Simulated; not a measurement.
# BaFeO3: exchange against strain, a fit and a prediction

How does one exchange coupling of BaFeO3 follow strain? One row of the series is withheld as a test of the fit.

Method: PBEsol with U = 4.5 eV on Fe d; plane-wave spin-polarised DFT, collinear, PAW, exchange couplings from one run's states; PAW set soft_1.

The database entry behind the starting cell differs from later determinations by our own check (an axis about 1.3 % long against later determinations), so it need not match the best structure at ambient conditions.

**1. Set-up**

Symmetry: Pm-3m, No. 221, cubic system. Conventional cell: a = 4.020 Å, b = 4.020 Å, c = 4.020 Å, α = 90.00°, β = 90.00°, γ = 90.00°. Ba has 12 O at 2.84 Å nearest. Nearest to Fe lie 6 O at 2.01 Å. Nearest to O lie 2 Fe at 2.01 Å and 4 Ba at 2.84 Å. Farther neighbours and most contacts between anions are not listed.

**2. The reference run**

input.yaml reads:

```yaml
crystal:
  lattice:
    - [4.02, 0.0, 0.0]
    - [0.0, 4.02, 0.0]
    - [0.0, 0.0, 4.02]
  atoms:
    - { symbol: Ba, position: [0.0, 0.0, 0.0] }
    - { symbol: Fe, position: [0.5, 0.5, 0.5], spin: 3.6 }
    - { symbol: O, position: [0.5, 0.5, 0.0] }
    - { symbol: O, position: [0.0, 0.5, 0.5] }
    - { symbol: O, position: [0.5, 0.0, 0.5] }
magnetization:
  spin_polarized: true
kpoints:
  mp_grid: { grid: [8, 8, 8] }
  band_path:
    path:
      - [0.0, 0.0, 0.0]
      - [0.0, 0.5, 0.0]
      - [0.5, 0.5, 0.0]
      - [0.0, 0.0, 0.0]
      - [0.5, 0.5, 0.5]
      - [0.0, 0.5, 0.0]
      - [0.5, 0.5, 0.5]
    npoints: 11
hamiltonian:
  xc: pbesol
  hubbard:
    sites: [{ species: Fe, l: d, u_eff: 4.5, starting_ns: occupation_matrices }]
  pseudopotentials: { kind: paw, paw: { folder: soft_1 }, xc_functional: pbe }
scf:
  occupations: { method: fermi_dirac, width: 0.05 }
  lower_state_search: "off"
output:
  write_bands: true
  eigenstates:
    nscf_kmesh: { grid: [8, 8, 8] }
    top_band: c44
    exchange_couplings: { magnetic: [{ species: Fe }] }
checkpoint:
  read: ground.run
```

Command:

```bash
$ dft run input.yaml --threads 4 --pin off --max-ram 8192MiB --backend cpu --events-out ev --progress --plain --runs-dir out
```

Numbers of over 12 decimals in the logs are rounded to 6 here.

The log of the run:

```text
[...]
k-point 0 ↑: bands = [... 18 lower, 6.3669, 8.5024, 8.5024, 8.5024, 9.4008, 9.4008, 9.4008, 14.8620, ... 3 higher]
  k-point 1 ↑: bands = [... 18 lower, 6.7806, 8.3826, 8.4913, 8.4913, 9.2353, 9.3526, 9.3526, 15.1299, ... 3 higher]
  k-point 2 ↑: bands = [... 18 lower, 7.3293, 8.1175, 8.5066, 8.5066, 8.9149, 9.2300, 9.2300, 15.7873, ... 3 higher]
  k-point 34 ↓: bands = [... 18 lower, 9.7806, 9.7806, 12.2382, 12.2382, 12.2382, 14.1972, 14.1972, 16.3935, ... 3 higher]
Occupation matrices written to <dir>
[key lines of the parts left out:]
SCF converged after 18 iterations
Magnetization: 4.1717 μB (24.0858 up, 19.9142 down)
Free energy (F): -11993.699566 eV
Fermi energy:    9.695542 eV
```

Elapsed: 56 s, on 4 threads of Arm Neoverse V2, shared host; peak memory 1.3 GiB.

The state is ferromagnetic, the couplings are taken by the formula for constrained moments, and E = −Σ J_ij e_i·e_j over ordered pairs of unit vectors. The series follows the Fe–Fe pairs at 4.02 Å that are the strongest in this run. The other runs scale the cell and the atoms with it by 1 + ε, without relaxing, and converge the same order anew.

**3. The series**

| strain ε (%) | J (meV) | mean-field temperature (K) | largest moment (μB) | cheapest rotation on the mesh | gap |
| --- | --- | --- | --- | --- | --- |
| -4 | 17.31 | 733 | 3.41 | not negative | none |
| -2 | 17.23 | 746 | 3.51 | not negative | none |
| -1 | ? | ? | ? | ? | ? |
| 0 | 16.69 | 720 | 3.62 | not negative | none |
| +1 | 16.45 | 689 | 3.67 | not negative | none |
| +2 | 16.09 | 648 | 3.72 | not negative | none |
| +4 | 14.96 | 554 | 3.79 | not negative | none |

The cheapest rotation is the lowest energy of a small turn of the moments; a negative one marks a state that is not the lowest by its couplings. Wanted: J at strain ε = -1 %.

**4. The fit**

J is a net of several terms, and no law is assured; as a first guess try a power of the distance, |J| ∝ d^(−n), a straight line of ln|J| against ln(1 + ε): ln|J| = a + b ln(1 + ε), with n = −b.

| x = ln(1 + ε) | y = ln\|J\| | x − x̄ | y − ȳ | fit |
| --- | --- | --- | --- | --- |
| -0.04082 | 2.851 | -0.0421 | 0.0518 | 2.873 |
| -0.02020 | 2.847 | -0.0215 | 0.0472 | 2.837 |
| 0 | 2.815 | -0.00132 | 0.0154 | 2.802 |
| 0.009950 | 2.800 | 0.00863 | 8.8e-4 | 2.784 |
| 0.01980 | 2.778 | 0.0185 | -0.0212 | 2.767 |
| 0.03922 | 2.705 | 0.0379 | -0.0941 | 2.733 |

With x̄ = 0.001325 and ȳ = 2.799, least squares gives b = Σ(x − x̄)(y − ȳ)/Σ(x − x̄)² = -1.752 and a = ȳ − b x̄ = 2.802. At x = -0.01005 the line gives y = 2.819, so J = 16.8 meV.

**5. Summary of results**

* J predicted by the fit: 16.8 meV
* J of the withheld run: 17.0 meV
* mean-field temperature of the withheld run: 738 K
* largest moment of the withheld run: 3.57 μB
* its cheapest rotation and gap: not negative, none

The fit predicts 16.8 meV, and the withheld run gave 17.0 meV: a miss of 1.1 %. The line holds the rows used within 3 % of J. The mean exponent is n = 1.8; between neighbouring rows it runs from 0.22 to 3.8.

Caveats: Computed site moments are counted inside spheres whose size follows the cell. Atoms were strained with the cell and not relaxed. Temperatures are mean-field values for classical spins, which lie above the model's own transition. Against total energies, these couplings put the other orders at 55 meV («antiferro q=(0,0,1/2) +−», self-consistent 62), 119 meV («antiferro q=(0,1/2,1/2) +−», self-consistent 110) and 197 meV («antiferro q=(1/2,1/2,1/2) +−», self-consistent 184) a magnetic atom above «ferro +» (free energies at a smearing of 0.05 eV; pairs out to 9.8 Å, the last 1 Å of which moves the sums by up to 3.7 meV; q in fractions of the reciprocal vectors of the smallest cell). The cell is a database entry; whether it is the phase that this substance takes at low temperature was not checked, so the results belong to this structure alone. The program's own search for lower states was off in the run that this rests on. This state has no gap, for one spin at least. Whether the real crystal is a metal was not checked: correlation or a distortion that this level or cell lacks can open a gap in such compounds, and a U can create order in a metal.

[Logs and program files are shortened in this print: banners, set-up blocks, solver, clock and traceback lines can be left out without a mark of their own.]

[Logs are printed without paths, hosts, clocks, repeated set-up lines and the standing remarks that a program may print on its own settings, such as how far it seeks lower states.]

[Hosts, paths, dates, database ids (printed as entryN), source tags and the programs' standing remarks are cut or masked in the printed files.]

[Where a cell is said to come from a database of computed structures, the database is the Materials Project.]
